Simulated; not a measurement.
**Cost against accuracy in the optics of SnClF3 (model structure)**

Settings are changed, step by step, from a base run on SnClF3 (model structure). The structure is a model built here, which may or may not match a known phase.

Program: an electronic-structure code. Level of theory: DFT, PBE, plane-wave PAW, default files, scalar-relativistic, independent-particle optical response without local fields. Results are calculated unless marked as measured.

Report form: the programs' logs are mostly left out.

## Step 1: Starting point

The cell holds 5 atoms: 1 Sn, 1 Cl and 3 F. Its edges and angles: a = 4.497 Å, b = 6.360 Å, c = 32.147 Å, α = 90.0°, β = 90.0°, γ = 45.0°. The F of the upper face replaced by Cl in a single layer of SnF4. Vacuum lies along c. The height across the vacuum is the one that the program set for its solve, not the one typed.

## Step 2: Relaxation

Spectra hang on bond lengths, so the cell is first brought to its minimum.

This step: DFT, PBE, plane-wave PAW, default files, scalar-relativistic, relaxation.

File input.yaml:

```yaml
crystal:
  lattice:
    - [4.4969346, 0.0, 0.0]
    - [4.4969346, 4.4969346, 0.0]
    - [0.0, 0.0, 19.75882]
  atoms:
    - { symbol: Sn, position: [0.0, 0.0, 0.5] }
    - { symbol: Cl, position: [0.0, 0.0, 0.60561414] }
    - { symbol: F, position: [0.5, 0.5, 0.5] }
    - { symbol: F, position: [0.5, 0.0, 0.5] }
    - { symbol: F, position: [0.0, 0.0, 0.39438586] }
  periodic: [true, true, false]
kpoints:
  mp_grid: { grid: [8, 8, 1] }
scf:
  occupations: { method: fermi_dirac, width: 0.05 }
hamiltonian:
  xc: pbe
  pseudopotentials: { kind: paw }
output:
  forces: true
  stress: true
relax:
  f_tol: 0.02
  max_steps: 50
  cell: {}
```

On the command line:

```bash
dft run input.yaml --threads 4 --pin off --max-ram 8192MiB --backend cpu --events-out ev --progress --plain --runs-dir out
```

It took 32 s on 4 threads of Intel Xeon Platinum 8488C (Sapphire Rapids), shared host; peak memory 1 GiB; 2 min of CPU time.

With the open boundary the program solves in a cell lengthened to 32.1 Å along the normal; volumes below are of that cell.

Relaxation path:

```tsv
step	energy less that of the first step (eV)	largest force component (eV/Å)	volume (Å³)
1	0.0000	7.9083	650.10
2	-1.1244	1.0026	605.24
3	-1.2406	0.3842	575.01
4	-1.2500	0.1695	567.50
5	-1.2499	0.0478	568.75
6	-1.2499	0.0072	569.03
7*	-1.2340	0.0102	569.03
8	-1.2359	0.0005	566.43
9*	-1.2348	0.0008	566.43
```

Relaxation steps marked * repeat the geometry before them on a plane-wave basis chosen anew for their cell, so energy and pressure can jump there.

The run keeps the 8 symmetry operations that it works with, so distortions that break them were not tested.

```tsv
cell as run	before	after	change
a (Å)	4.497	4.198	-6.7 %
b (Å)	6.360	5.936	-6.7 %
```

The atoms that moved most (Å, along periodic axes as changes of fractional coordinates times the final cell, across vacuum about the mean position):

```tsv
atom	dx	dy	dz	length
Cl2	0.000	0.000	0.154	0.154
F5	0.000	0.000	0.132	0.132
F4	0.000	0.000	-0.111	0.111
F3	0.000	0.000	-0.111	0.111
Sn1	0.000	0.000	-0.063	0.063
```

The relaxed structure:

```xyz
5
Lattice="4.1976 0.0000 0.0000 4.1976 4.1976 0.0000 0.0000 0.0000 32.1472" Properties=species:S:1:pos:R:3
Sn    0.0000    0.0000    9.8160
Cl    0.0000    0.0000   12.1198
F     4.1976    2.0988    9.7682
F     2.0988    0.0000    9.7682
F     0.0000    0.0000    7.9248
```

The relaxation ends with a largest force component of 7.6e-4 eV/Å.

## Step 3: Spectrum

The spectrum is a sum over vertical transitions between filled and empty bands at the fixed density, so many empty bands are needed.

This step: DFT, PBE, plane-wave PAW, default files, scalar-relativistic, independent-particle optical response without local fields.

File input.yaml:

```yaml
crystal:
  lattice:
    - [4.1976061666, 0.0, 0.0]
    - [4.1976061666, 4.1976061666, 0.0]
    - [0.0, 0.0, 32.1472431269]
  atoms:
    - { symbol: Sn, position: [0.0, 0.0, 0.3053448668] }
    - { symbol: Cl, position: [0.0, 0.0, 0.3770074709] }
    - { symbol: F, position: [0.5, 0.5, 0.3038589958] }
    - { symbol: F, position: [0.5, 0.0, 0.3038589958] }
    - { symbol: F, position: [0.0, 0.0, 0.2465171102] }
  periodic: [true, true, false]
kpoints:
  mp_grid: { grid: [9, 9, 1] }
scf:
  occupations: { method: fixed }
hamiltonian:
  xc: pbe
  pseudopotentials: { kind: paw }
output:
  optics:
    e_range: [0, 12]
    de: 0.05
    sigma: 0.1
    nscf_kmesh: { grid: [12, 12, 1] }
    bands: { spectra_wanted_up_to: 12 }
```

The job ended after 46 s (4 threads; peak memory 1.7 GiB; 3 min of CPU time).

This step gave:

```
static polarisability along x                         : 0.6875 Å
onset (0.5 % absorbance, or the direct gap if higher) : 4.193 eV
strongest absorbance peak                             : 11.69 eV
peak absorbance                                       : 10.39 %
least direct gap on the mesh                          : 2.862 eV
bands summed                                          : 56
spectra valid up to                                   : 15.85 eV
program's estimate of the k-sum error in Im epsilon   : 0.11 %
electrons in the f-sum                                : 12.44
```

The absorbance of the free sheet, E ∥ x or y has structure finer than the step of the table below, so its rows give means over 0.5 eV, whole bins alone (the curve runs from 0 to 12 eV). Peaks (eV: height): 5.95: 2.77, 9.00: 8.99, 9.65: 8.53, 10.60: 6.38, 11.70: 10.4.

Absorbance of the free sheet, E ∥ x or y against photon energy; means over each step:

```tsv
photon energy (eV)	absorbance of the free sheet, E ∥ x or y (%)
2.5	9.3e-4
3.0	0.152
3.5	0.125
4.0	0.317
4.5	0.479
5.0	0.423
5.5	1.32
6.0	2.48
6.5	1.54
7.0	0.531
7.5	0.496
8.0	0.896
8.5	5.19
9.0	7.85
9.5	6.90
10.0	4.57
10.5	5.81
11.0	5.97
11.5	7.32
```

## Step 4: Sum at the mesh points, 12×12×1

How good is the plain sum over mesh points?

Edit input.yaml of step 3 so:

```diff
@@ -25,2 +25,3 @@
     nscf_kmesh: { grid: [12, 12, 1] }
+    kdotp_interpolation: "off"
     bands: { spectra_wanted_up_to: 12 }
```

It took 32 s on 4 threads; peak memory 1.5 GiB; 2 min of CPU time.

Read-outs, printed or worked out from the files:

| Item | Value |
| --- | --- |
| static polarisability along x | 0.6873 Å |
| electrons in the f-sum | 12.42 |

The sum runs over mesh points 0.18 Å⁻¹ apart with no interpolation, so peaks are partly noise of the mesh and static values carry its error.

The absorbance of the free sheet has structure finer than the step of the table below, so its rows give means over 0.25 eV, whole bins alone (the curve runs from 0 to 12 eV). Peaks (eV: height): base run 5.950: 2.77, 9.000: 8.99, 9.650: 8.53, 10.600: 6.38, 11.700: 10.4; sum at the mesh points, 12×12×1 5.900: 2.86, 8.750: 8.49, 9.250: 9.72, 9.750: 8.33, 10.400: 6.55, 11.000: 7.03, 11.750: 10.6.

The runs together. Absorbance of the free sheet against photon energy; means over each step:

```tsv
photon energy (eV)	base run (%)	sum at the mesh points, 12×12×1 (%)
2.50	1.9e-5	2.6e-5
2.75	0.0349	0.0342
3.00	0.186	0.187
3.25	0.158	0.150
3.50	0.123	0.134
3.75	0.110	0.112
4.00	0.329	0.311
4.25	0.512	0.535
4.50	0.482	0.490
4.75	0.422	0.381
5.00	0.416	0.477
5.25	0.495	0.441
5.50	1.35	1.34
5.75	2.24	2.29
6.00	2.65	2.59
6.25	1.94	1.97
6.50	1.55	1.55
6.75	1.10	1.08
7.00	0.504	0.547
7.25	0.233	0.225
7.50	0.392	0.388
7.75	1.02	1.01
8.00	0.882	0.891
8.25	1.28	1.28
8.50	5.94	5.92
8.75	7.48	7.77
9.00	8.44	7.42
9.25	6.43	8.16
9.50	6.60	5.14
9.75	7.21	7.70
10.00	4.14	4.10
10.25	4.37	4.39
10.50	6.07	6.14
10.75	6.05	5.61
11.00	6.16	6.79
11.25	5.28	5.01
11.50	7.08	6.68
11.75	9.74	10.2
```

The static polarisability hardly moves (0.6875 to 0.6873 Å) and the least direct gap stays at 2.86 eV, in 68 % of the base run's time.

## Step 5: Scissors of 0.8 eV

A scissors shift moves all empty bands up rigidly, as a cheap stand-in for the quasiparticle correction.

Edit input.yaml of step 4 so:

```diff
@@ -24,4 +24,4 @@
     sigma: 0.1
+    scissors: 0.8
     nscf_kmesh: { grid: [12, 12, 1] }
-    kdotp_interpolation: "off"
     bands: { spectra_wanted_up_to: 12 }
```

It took 42 s on 4 threads; peak memory 1.7 GiB; 2.7 min of CPU time.

Read-outs, printed or worked out from the files:

| Quantity | Value |
| --- | --- |
| static polarisability along x | 0.6379 Å |
| onset (0.5 % absorbance, or the direct gap if higher) | 4.841 eV |
| strongest absorbance peak | 9.785 eV |
| peak absorbance | 9.737 % |
| least direct gap on the mesh | 3.662 eV |
| bands summed | 50 |
| spectra valid up to | 15.64 eV |
| program's estimate of the k-sum error in Im epsilon | 0.12 % |
| electrons in the f-sum | 11.55 |

The absorbance of the free sheet has structure finer than the step of the table below, so its rows give means over 0.25 eV, whole bins alone (the curve runs from 0 to 12 eV). Peaks (eV: height): base run 5.950: 2.77, 9.000: 8.99, 9.650: 8.53, 10.600: 6.38, 11.700: 10.4; scissors of 0.8 eV 6.750: 3.13, 9.800: 9.71, 10.450: 9.17, 11.400: 6.83.

The runs together. Table of absorbance of the free sheet by photon energy; means over each step:

```tsv
photon energy (eV)	base run (%)	scissors of 0.8 eV (%)
2.50	1.9e-5	0
2.75	0.0349	0
3.00	0.186	0
3.25	0.158	0
3.50	0.123	0.0189
3.75	0.110	0.214
4.00	0.329	0.209
4.25	0.512	0.159
4.50	0.482	0.132
4.75	0.422	0.312
5.00	0.416	0.594
5.25	0.495	0.589
5.50	1.35	0.500
5.75	2.24	0.481
6.00	2.65	0.528
6.25	1.94	1.26
6.50	1.55	2.38
6.75	1.10	3.02
7.00	0.504	2.38
7.25	0.233	1.72
7.50	0.392	1.44
7.75	1.02	0.643
8.00	0.882	0.304
8.25	1.28	0.304
8.50	5.94	1.07
8.75	7.48	1.01
9.00	8.44	1.04
9.25	6.43	5.50
9.50	6.60	7.85
9.75	7.21	9.19
10.00	4.14	7.29
10.25	4.37	6.77
10.50	6.07	8.25
10.75	6.05	4.83
11.00	6.16	4.37
11.25	5.28	6.27
11.50	7.08	6.57
11.75	9.74	6.53
```

The static polarisability goes from 0.688 to 0.638 Å, the least direct gap goes from 2.86 to 3.66 eV and the onset goes from 4.19 to 4.84 eV, at about the same cost.

## Step 6: Another setting tried

In this try the input is made faulty on purpose, to show what that does.

Edit input.yaml of step 5 so:

```diff
@@ -16,2 +16,3 @@
   occupations: { method: fixed }
+  max_iter: 60
 hamiltonian:
@@ -24,4 +25,4 @@
     sigma: 0.1
-    scissors: 0.8
     nscf_kmesh: { grid: [12, 12, 1] }
     bands: { spectra_wanted_up_to: 12 }
+    eta: 0.1
```

Elapsed: 0.02 s, on 4 threads; peak memory 0.028 GiB.

The run ended with an error.

The program's message: “Error: YAML parse error: error: line 28 column 5: unknown field `eta`, expected one of e_range, de, sigma, scheme, scissors, drude_damping, nscf_kmesh, kdotp_interpolation, bands, direct_gap_floor, of …”

The change that led to it: output.optics.eta = 0.1.

The base run's input doesn't have this fault.

## Step 7: Biaxial strain, x -4.0 %, y -4.0 %

Deforming the cell changes overlaps and with them gaps and oscillator strengths.

Edit input.yaml of step 6 so:

```diff
@@ -2,4 +2,4 @@
   lattice:
-    - [4.1976061666, 0.0, 0.0]
-    - [4.1976061666, 4.1976061666, 0.0]
+    - [4.02970192, 0.0, 0.0]
+    - [4.02970192, 4.02970192, 0.0]
     - [0.0, 0.0, 32.1472431269]
@@ -16,3 +16,2 @@
   occupations: { method: fixed }
-  max_iter: 60
 hamiltonian:
@@ -25,4 +24,3 @@
     sigma: 0.1
-    nscf_kmesh: { grid: [12, 12, 1] }
+    nscf_kmesh: { grid: [14, 14, 1] }
     bands: { spectra_wanted_up_to: 12 }
-    eta: 0.1
```

Elapsed: 52 s, on 4 threads; peak memory 1.9 GiB.

This step gave:

| Quantity | Value |
| --- | --- |
| static polarisability along x | 0.6923 Å |
| onset (0.5 % absorbance, or the direct gap if higher) | 5.783 eV |
| strongest absorbance peak | 9.720 eV |
| peak absorbance | 12.26 % |
| least direct gap on the mesh | 3.048 eV |
| bands summed | 55 |
| spectra valid up to | 16.14 eV |
| program's estimate of the k-sum error in Im epsilon | 0.08 % |
| electrons in the f-sum | 12.76 |

The atoms keep their fractional positions in the strained cell; they aren't relaxed.

The absorbance of the free sheet has structure finer than the step of the table below, so its rows give means over 0.25 eV, whole bins alone (the curve runs from 0 to 12 eV). Peaks (eV: height): base run 5.950: 2.77, 9.000: 8.99, 9.650: 8.53, 10.600: 6.38, 11.700: 10.4; biaxial strain, x -4.0 %, y -4.0 % 6.450: 4.79, 9.700: 12.2, 11.650: 10.8.

The runs together. Table of absorbance of the free sheet by photon energy; means over each step:

```tsv
photon energy (eV)	base run (%)	biaxial strain, x -4.0 %, y -4.0 % (%)
2.50	1.9e-5	0
2.75	0.0349	2.7e-4
3.00	0.186	0.0658
3.25	0.158	0.166
3.50	0.123	0.132
3.75	0.110	0.105
4.00	0.329	0.0932
4.25	0.512	0.271
4.50	0.482	0.426
4.75	0.422	0.446
5.00	0.416	0.386
5.25	0.495	0.366
5.50	1.35	0.390
5.75	2.24	0.488
6.00	2.65	0.795
6.25	1.94	1.57
6.50	1.55	4.02
6.75	1.10	2.04
7.00	0.504	1.29
7.25	0.233	0.905
7.50	0.392	1.13
7.75	1.02	1.50
8.00	0.882	1.32
8.25	1.28	1.56
8.50	5.94	1.76
8.75	7.48	1.78
9.00	8.44	3.20
9.25	6.43	6.14
9.50	6.60	7.85
9.75	7.21	11.2
10.00	4.14	8.23
10.25	4.37	6.21
10.50	6.07	6.84
10.75	6.05	6.23
11.00	6.16	5.53
11.25	5.28	5.09
11.50	7.08	8.88
11.75	9.74	9.98
```

The static polarisability goes from 0.688 to 0.692 Å, the least direct gap goes from 2.86 to 3.05 eV and the onset goes from 4.19 to 5.78 eV, at about the same cost.

## Step 8: Spin-orbit coupling

Does spin-orbit coupling matter here? It needs spinor wave functions, so it costs several times more.

This step: DFT, PBE, plane-wave PAW, default files, with spin-orbit coupling, independent-particle optical response without local fields.

Edit input.yaml of step 7 so:

```diff
@@ -2,4 +2,4 @@
   lattice:
-    - [4.02970192, 0.0, 0.0]
-    - [4.02970192, 4.02970192, 0.0]
+    - [4.1976061666, 0.0, 0.0]
+    - [4.1976061666, 4.1976061666, 0.0]
     - [0.0, 0.0, 32.1472431269]
@@ -18,3 +18,6 @@
   xc: pbe
-  pseudopotentials: { kind: paw }
+  pseudopotentials: { kind: paw_fr }
+magnetization:
+  noncollinear: true
+  spin_orbit: true
 output:
@@ -24,3 +27,3 @@
     sigma: 0.1
-    nscf_kmesh: { grid: [14, 14, 1] }
+    nscf_kmesh: { grid: [12, 12, 1] }
     bands: { spectra_wanted_up_to: 12 }
```

Run time: 5.4 min. Hardware: 4 threads; peak memory 4.7 GiB.

Numbers from this step:

```
static polarisability along x                         : 0.6882 Å
onset (0.5 % absorbance, or the direct gap if higher) : 4.182 eV
strongest absorbance peak                             : 11.67 eV
peak absorbance                                       : 10.12 %
least direct gap on the mesh                          : 2.825 eV
bands summed                                          : 110
spectra valid up to                                   : 15.67 eV
program's estimate of the k-sum error in Im epsilon   : 0.1 %
electrons in the f-sum                                : 12.31
```

The absorbance of the free sheet has structure finer than the step of the table below, so its rows give means over 0.25 eV, whole bins alone (the curve runs from 0 to 12 eV). Peaks (eV: height): base run 5.950: 2.77, 9.000: 8.99, 9.650: 8.53, 10.600: 6.38, 11.700: 10.4; spin-orbit coupling 5.950: 2.78, 8.950: 9.17, 9.650: 8.38, 11.000: 6.33, 11.650: 10.1.

The runs together. The absorbance of the free sheet by photon energy; means over each step:

```tsv
photon energy (eV)	base run (%)	spin-orbit coupling (%)
2.50	1.9e-5	5.1e-5
2.75	0.0349	0.0360
3.00	0.186	0.181
3.25	0.158	0.160
3.50	0.123	0.125
3.75	0.110	0.112
4.00	0.329	0.324
4.25	0.512	0.514
4.50	0.482	0.486
4.75	0.422	0.427
5.00	0.416	0.422
5.25	0.495	0.498
5.50	1.35	1.34
5.75	2.24	2.25
6.00	2.65	2.67
6.25	1.94	1.95
6.50	1.55	1.56
6.75	1.10	1.11
7.00	0.504	0.513
7.25	0.233	0.244
7.50	0.392	0.418
7.75	1.02	1.00
8.00	0.882	0.882
8.25	1.28	1.53
8.50	5.94	6.11
8.75	7.48	7.58
9.00	8.44	8.40
9.25	6.43	6.26
9.50	6.60	6.48
9.75	7.21	7.09
10.00	4.14	4.16
10.25	4.37	4.69
10.50	6.07	5.87
10.75	6.05	5.86
11.00	6.16	6.19
11.25	5.28	5.15
11.50	7.08	7.27
11.75	9.74	9.53
```

The static polarisability stays at 0.688 Å, the least direct gap goes from 2.86 to 2.83 eV and the onset goes from 4.19 to 4.18 eV, at 7.0 times the base run's time.

## Step 9: Cost and result

Missteps, static runs and runs along another axis are left out of this table.

Times are for 4 threads of Intel Xeon Platinum 8488C (Sapphire Rapids), shared host. The series side by side:

```tsv
no.	run	least direct gap on the mesh (eV)	static polarisability along x (Å)	time	memory (GiB)
1	spectrum	2.862	0.6875	46 s	1.7
2	sum at the mesh points, 12×12×1 (k not converged)	2.862	0.6873	32 s	1.5
3	scissors of 0.8 eV	3.662	0.6379	42 s	1.7
4	biaxial strain, x -4.0 %, y -4.0 %	3.048	0.6923	52 s	1.9
5	spin-orbit coupling	2.825	0.6882	5.4 min	4.7
```

## Step 10: Outcome

```yaml
static_polarisability_along_x: 0.688 Å
onset_0p5_absorbance_or_the_direct_gap_if_higher: 4.19 eV
strongest_absorbance_peak: 11.7 eV
peak_absorbance: 10.4 %
```

What this shows: The static polarisability, missteps apart, moves most in “scissors of 0.8 eV” (-7 %). It changes by under 1 % in “biaxial strain, x -4.0 %, y -4.0 %”, “spin-orbit coupling” and “sum at the mesh points, 12×12×1”. The absorbance passes 0.5 % only at 4.19 eV, 1.33 eV above the least direct gap: the lowest transitions are weak or forbidden for this polarisation, or few states take part. Across the runs of step 9 the least direct gap on the mesh runs from 2.83 eV (spin-orbit coupling) to 3.66 eV (scissors of 0.8 eV), while the wall time spans a factor of 10. Excitons and phonon-assisted transitions are missing, and so are local fields; PBE gaps are as a rule too small, which pulls the onset down and the polarisability up. In the base run ε includes the program's bounded estimate of what the bands above those summed add. Spin-orbit coupling is left out of the base run although heavy atoms are present. In the base run the cell is 32.1 Å high, and the in-plane polarisability is (ε − 1) times that height over 4π; a run in another cell uses its own height.

[Logs are printed without paths, hosts, clocks, repeated set-up lines and the standing remarks that a program may print on its own settings, such as how far it seeks lower states.]

[Hosts, paths, dates, database ids (printed as entryN), source tags and the programs' standing remarks are cut or masked in the printed files.]
